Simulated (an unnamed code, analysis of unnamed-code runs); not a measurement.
# Rh_Ca in CaZnF4 (I4_1/a), charge −1, part 2 of 2

Wanted: the geometry of Rh_Ca at charge −1 in CaZnF4 (I4_1/a), and the states that it brings. We take a cell of 48 host atoms with 1 Ca taken out and 1 Rh put in.

unnamed code; plane-wave PAW DFT, LDA; relaxation and single points of a defect supercell at fixed charge in a uniform background.

So far: Set-up; Relaxing the atoms, LDA.

## Step 3: Levels and charges at this geometry

Level of this step: plane-wave PAW DFT, LDA; single point of a charged defect supercell on the structure relaxed with LDA (unnamed code).

This run also reports how far each state near the gap is spread.

qm1.point/input.yaml

```yaml
crystal:
  checkpoint: "../qm1.relax_smeared.run"
  host: checkpoint
total_charge: -1
basis:
  ecutwfc: 420
  xc_grid: 2
hamiltonian:
  xc: lda
kpoints:
  mp_grid: { grid: [1, 1, 1] }
scf:
  occupations: { method: fermi_dirac, width: 0.01 }
  max_iter: 80
output:
  forces: true
  eigenvalues: true
  charged_corrections:
    epsilon: [2.43, 2.43, 2.4]
    static_epsilon: [13.46, 13.46, 11.12]
    defect_position: [0.5, 0.0, 0.5]
  eigenstates: { localisation: true }
  populations: true
  band_densities: [{ bands: [v1, v1] }, { bands: [c1, c1] }]
  write_density: true
  write_potential: true
  volumetric_format: npy
checkpoint:
  write: "../qm1.point.run"
  compress: false
  write_wavefunctions: false
  write_every: 100000
```

Launch:

```bash
$ dft run input.yaml --threads 4 --pin off --max-ram 7536MiB --backend cpu --events-out ev --progress --plain --runs-dir out
```

Numbers of over 12 decimals in the logs are rounded to 6 here.

The program printed:

```text
[...]
crystal.checkpoint: the structure is that of <dir>, a `relax` run, at its step 13: its result, under lda at a charge of -1 e; 48 atoms read, 0 with a starting moment; no density is read with it (checkpoint.read); crystal.structure_sha256 for this input is
[...]
Crystal: 48 atoms, lattice volume = 570.734 Å³
Basis set: ecut = 420 eV, 11163 PW (Γ), exchange–correlation on 100×100×144 points (8 copies of the dense FFT grid, shifted against one another)
Bands: 252, of which v1, the nominal top of the filled ones, is band 204 counted from 1 (203 counted from 0)
Symmetry: 1 space group operations
[...]
k-points: 1
[...]
SCF iter   1: F=—  HF=-70102.573896 eV  |F-HF|=—  |Δ(HF+E_count)|=         —  Δρ=3.24e-2  dr2=5.03e0  ethr=1.77e-3  ⟨swp⟩=6.0  Hψ=1017  notcnv=0  defer=32
[...]
SCF iter  11: F=-70101.070295 eV  HF=-70101.070295 eV  |F-HF|=4.09e-8  |Δ(HF+E_count)|=   6.89e-8  Δρ=4.78e-6  dr2=8.70e-8  ethr=2.45e-11  ⟨swp⟩=15.0  Hψ=2033  notcnv=0
SCF 1 converged in 11 iterations: F = -70101.070295 eV  dr2 = 8.70e-8
[...]
SCF converged after 11 iterations
Free energy (F): -70101.070295 eV
[...]
Internal energy: -70101.070295 eV  (E = F + TS)
E sigma→0 (E₀):  -70101.070295 eV
Fermi energy:    8.317304 eV
[...]
--- Forces (eV/Å), atoms counted from 1 ---
  atom   1  Ca     0.00020666    -0.00106191    -0.00128762
  atom   2  Ca    -0.00071674    -0.00005662     0.00133986
  [... 4 atoms left out ...]
  atom   7  Rh     0.00303702    -0.00053098    -0.00090132
  [... 8 atoms left out ...]
  atom  16  Zn    -0.00210721     0.00069727    -0.00150011
  atom  17  F      0.00065562    -0.00051583    -0.00066005
  [... 6 atoms left out ...]
  atom  24  F      0.00012844    -0.00049765     0.00166400
  atom  25  F      0.00080564    -0.00080323     0.00070782
  [... 6 atoms left out ...]
  atom  32  F     -0.00139133     0.00094663    -0.00008067
  [... 1 atom left out ...]
  atom  34  F      0.00007481    -0.00050828    -0.00045484
  [... 3 atoms left out ...]
  atom  38  F     -0.00138378     0.00118418     0.00115721
  [... 4 atoms left out ...]
  atom  43  F     -0.00013698     0.00042575     0.00069465
  [... 3 atoms left out ...]
  atom  47  F     -0.00130233    -0.00065820    -0.00004090
  [... 1 atom left out ...]
  max |Σ_I F_I| component: 3.40e-5 eV/Å
[...]
F Makov-Payne    = n/a  (the rows are of the electrons' constant alone; dft place-levels tells what screens the charge)
[...]
--- Band table (eV) ---
[...]
--- Löwdin populations: 48 sites ---
  site symbol       q [e]
     0     Ca      8.2757
     1     Ca      8.2734
  [... 4 atoms left out ...]
     6     Rh     16.5670
  [... 8 atoms left out ...]
    15     Zn     10.4732
    16      F      7.7143
  [... 6 atoms left out ...]
    23      F      7.7153
    24      F      7.6169
  [... 6 atoms left out ...]
    31      F      7.6252
  [... 1 atom left out ...]
    33      F      7.7177
  [... 3 atoms left out ...]
    37      F      7.6277
  [... 4 atoms left out ...]
    42      F      7.7126
  [... 3 atoms left out ...]
    46      F      7.6158
  [... 1 atom left out ...]
  spilling = 0.007049 (of n_electrons = 408.000000)
--- Band densities, each state counted as filled ---
  window                                       electrons  max residual (eV)  cut levels
  bands: [v1, v1]                               2.000000             3.3e-9           0
  bands: [c1, c1]                               2.000000             1.3e-4           0
```

It took 4.1 s on 4 threads of Intel Xeon Platinum 8488C (Sapphire Rapids), shared host; peak memory 0.88 GiB; 14 s of CPU time.

States next to the filling edge at the first k-point, on the run's own zero (eigenstates.tsv). The participation number counts the atoms that a state is spread over, of 48; bands count from 0.

| spin | band | energy (eV) | occupation | participation | largest share on | share |
| --- | --- | --- | --- | --- | --- | --- |
| both | 198 | 3.928 | 2.00 | 9.7 | F24 | 0.21 |
| both | 199 | 4.008 | 2.00 | 10.1 | F34 | 0.17 |
| both | 200 | 7.263 | 2.00 | 1.5 | Rh7 | 0.82 |
| both | 201 | 7.615 | 2.00 | 1.4 | Rh7 | 0.84 |
| both | 202 | 7.783 | 2.00 | 1.3 | Rh7 | 0.86 |
| both | 203 | 7.939 | 2.00 | 1.8 | Rh7 | 0.75 |
| both | 204 | 8.696 | 0.00 | 2.1 | Rh7 | 0.68 |
| both | 205 | 8.910 | 0.00 | 26.1 | Rh7 | 0.14 |
| both | 206 | 10.564 | 0.00 | 27.5 | Zn12 | 0.10 |
| both | 207 | 10.602 | 0.00 | 28.0 | Zn14 | 0.09 |
| both | 208 | 11.200 | 0.00 | 23.9 | Zn14 | 0.09 |

Under LDA at the zone centre alone, the highest filled state is spread over 2 of 48 atoms, and the lowest empty one, 0.76 eV above it, is spread over 2 of 48 atoms.

Löwdin populations of the atoms near the centre, and their excess over far atoms of the same element, which can also hold differences between inequivalent host sites (the log counts sites from 0):

| atom | distance from the centre (Å) | electrons | excess |
| --- | --- | --- | --- |
| Rh7 | 0.12 | 16.567 | - |
| F38 | 2.06 | 7.628 | -0.104 |
| F32 | 2.07 | 7.625 | -0.106 |
| F25 | 2.08 | 7.617 | -0.115 |
| F47 | 2.10 | 7.616 | -0.116 |
| F17 | 2.77 | 7.714 | -0.017 |
| F43 | 2.89 | 7.713 | -0.019 |
| F34 | 2.90 | 7.718 | -0.014 |

Smooth density of the highest filled band in the ac plane at fractional y = 0.000, through the centre, with atoms of Ca and Rh and Zn and F within 0.45 Å of it.

Ten steps, logarithmic in the rise over the least value, from '0' (0.0 Å⁻³) to '9' (1.0 Å⁻³), each cell a mean:
```
00000000000000000000
00000000000000000000
00000000000000000000
00000000000000000000
00000000000000000000
00000000000000000000
00000000000000000000
00100000110000000000
01243002221000000000
00032013552110000000
00000025785750000000
00000124699841100000
00000000589974210000
00000000463775200000
00000010002443111000
00000000001221144000
00000000001100021100
00000000000000000000
00000000000000000000
00000000000000000000
00000000000000000000
00000000000000000000
00000000000000000000
00000000000000000000
```
Columns run along a (7.3 Å), rows up along c (10.7 Å). Atoms in or near the plane, at fractional coordinates: Ca at (0.00, 0.01), Rh at (0.51, 0.49), Zn at (0.98, 0.49), Zn at (0.50, 0.00), F at (0.15, 0.63), F at (0.72, 0.09), F at (0.29, 0.37), F at (0.79, 0.84), F at (0.23, 0.86), F at (0.81, 0.33), F at (0.29, 0.10), F at (0.75, 0.59).

Smooth density of the lowest empty band in the ac plane at fractional y = 0.000, through the centre, with atoms of Ca and Rh and Zn and F within 0.45 Å of it.

Ten even steps from '_' (-0.1 Å⁻³) to '@' (1.4 Å⁻³), each cell a mean:
```
________________________________________
________________________________________
________________________________________
________________________________________
________________________________________
________________________________________
________________________________________
________________________________________
________________________________________
________________________________________
______________________::..______________
________________::..==@@++..____________
______________..==@@--__..______________
________________....____________________
________________________________________
________________________________________
________________________________________
________________________________________
________________________________________
________________________________________
________________________________________
________________________________________
________________________________________
________________________________________
```
Columns run along a (7.3 Å), rows up along c (10.7 Å). Atoms in or near the plane, at fractional coordinates: Ca at (0.00, 0.01), Rh at (0.51, 0.49), Zn at (0.98, 0.49), Zn at (0.50, 0.00), F at (0.15, 0.63), F at (0.72, 0.09), F at (0.29, 0.37), F at (0.79, 0.84), F at (0.23, 0.86), F at (0.81, 0.33), F at (0.29, 0.10), F at (0.75, 0.59).

Electrostatic potential energy in the ac plane at fractional y = 0.000, through the centre, with atoms of Ca and Rh and Zn and F within 0.45 Å of it. With pseudopotentials it is smooth inside the atoms' cores, unlike the true potential.

Ten even steps from '0' (-41 eV) to '9' (12 eV), each cell a mean:
```
01689998411369999840
56888899755689999876
89952279998999865898
99941169999999511599
99986699999999733699
99999999999999988999
99999999999999999999
99536999999999999999
96102899999999768999
87325999987888325988
46889999721258546853
13799998300028999621
13799998300028999731
46899768732379999864
89997215988999976798
99998337999999821389
99999999999999831499
99999999999999987999
99999999999999999999
99999999999999999999
99997338999997458999
67895115887883016987
13688557633575348852
00489997310268999730
```
Columns run along a (7.3 Å; values clipped at the 3rd and 97th percentile), rows up along c (10.7 Å). Atoms in or near the plane, at fractional coordinates: Ca at (0.00, 0.01), Rh at (0.51, 0.49), Zn at (0.98, 0.49), Zn at (0.50, 0.00), F at (0.15, 0.63), F at (0.72, 0.09), F at (0.29, 0.37), F at (0.79, 0.84), F at (0.23, 0.86), F at (0.81, 0.33), F at (0.29, 0.10), F at (0.75, 0.59).

From the caveats of place-levels on the LDA run of this state at the zone centre alone, each cut to its opening words:

- charge −1: its only k-point is the zone centre, where a defect's energies can be off by tenths of an eV or more
- charge −1: its alignment with the host at atomic sites is doubtful: the mean over the far sites moves by -0.0922 eV from their farther parts to their nearer, more than [...]
- charge −1: its displacements don't fall off away from the defect: farther atoms stand 0.162 Å off the host's places

## Step 4: Results

| Item | Value |
| --- | --- |
| charge | −1 |
| total moment | none, the run has no spin polarisation |
| energy over the lowest state of this charge, uncorrected | 0.30 eV |
| energy gained in the first finished relaxation of this state as set up | 1.33 eV, from the randomly displaced start |
| largest displacement from the ideal sites | 0.71 Å |
| neighbours of Rh7 | F 2.03, F 2.06, F 2.10, F 2.10, F 2.78, F 2.82 Å |
| move of Rh7 off its site | 0.12 Å |
| highest filled state at the first k-point | spread over 2 of 48 atoms |
| lowest empty state at the first k-point | 0.76 eV above it, spread over 2 of 48 atoms |

**Reading.** At charge −1 the cell relaxes by 1.33 eV from its start (a figure that depends in part on that start) in its first finished relaxation; after the last one (LDA) atoms stand up to 0.71 Å from the ideal sites; at the first k-point the highest filled state is spread over 2 of 48 atoms and the lowest empty one lies 0.76 eV above it. place-levels (LDA) holds charge −1 at 2 μB (lowest) and 0 μB (0.29 eV over the lowest). Another run of this charge, with another spin or start, lies 0.30 eV lower under LDA at the zone centre alone, so this is not the ground state. The energy fell by 1.327 eV from the randomly displaced start; against the sites as typed, F34 ends farthest off, by 0.71 Å, once the mean shift is taken out. Atoms in the farther half of the cell moved by 0.11 Å (median): the host may distort by itself, the coarse k-points may move its atoms, or the cell is too small for the defect's strain, so these moves and energies may not be those of an isolated defect. Limits: sampling at the zone centre alone can move energies of charged and open-shell states by tenths of an eV or more in cells of this size; the images are only 7.3 Å apart; LDA makes the gap too small and tends to spread out bound carriers; spin–orbit coupling, which can matter with heavy atoms, is left out.

[Logs are printed without paths, hosts, clocks, repeated set-up lines and the standing remarks that a program may print on its own settings, such as how far it seeks lower states.]

[Hosts, paths, dates, database ids (printed as entryN), source tags and the programs' standing remarks are cut or masked in the printed files.]

[A defect's name tells the site on which it was built; relaxed atoms can leave that site.]

[For some hosts the program warned that the k-mesh of the response run may be too coarse for force constants and the static dielectric constant; such warnings are not shown here.]
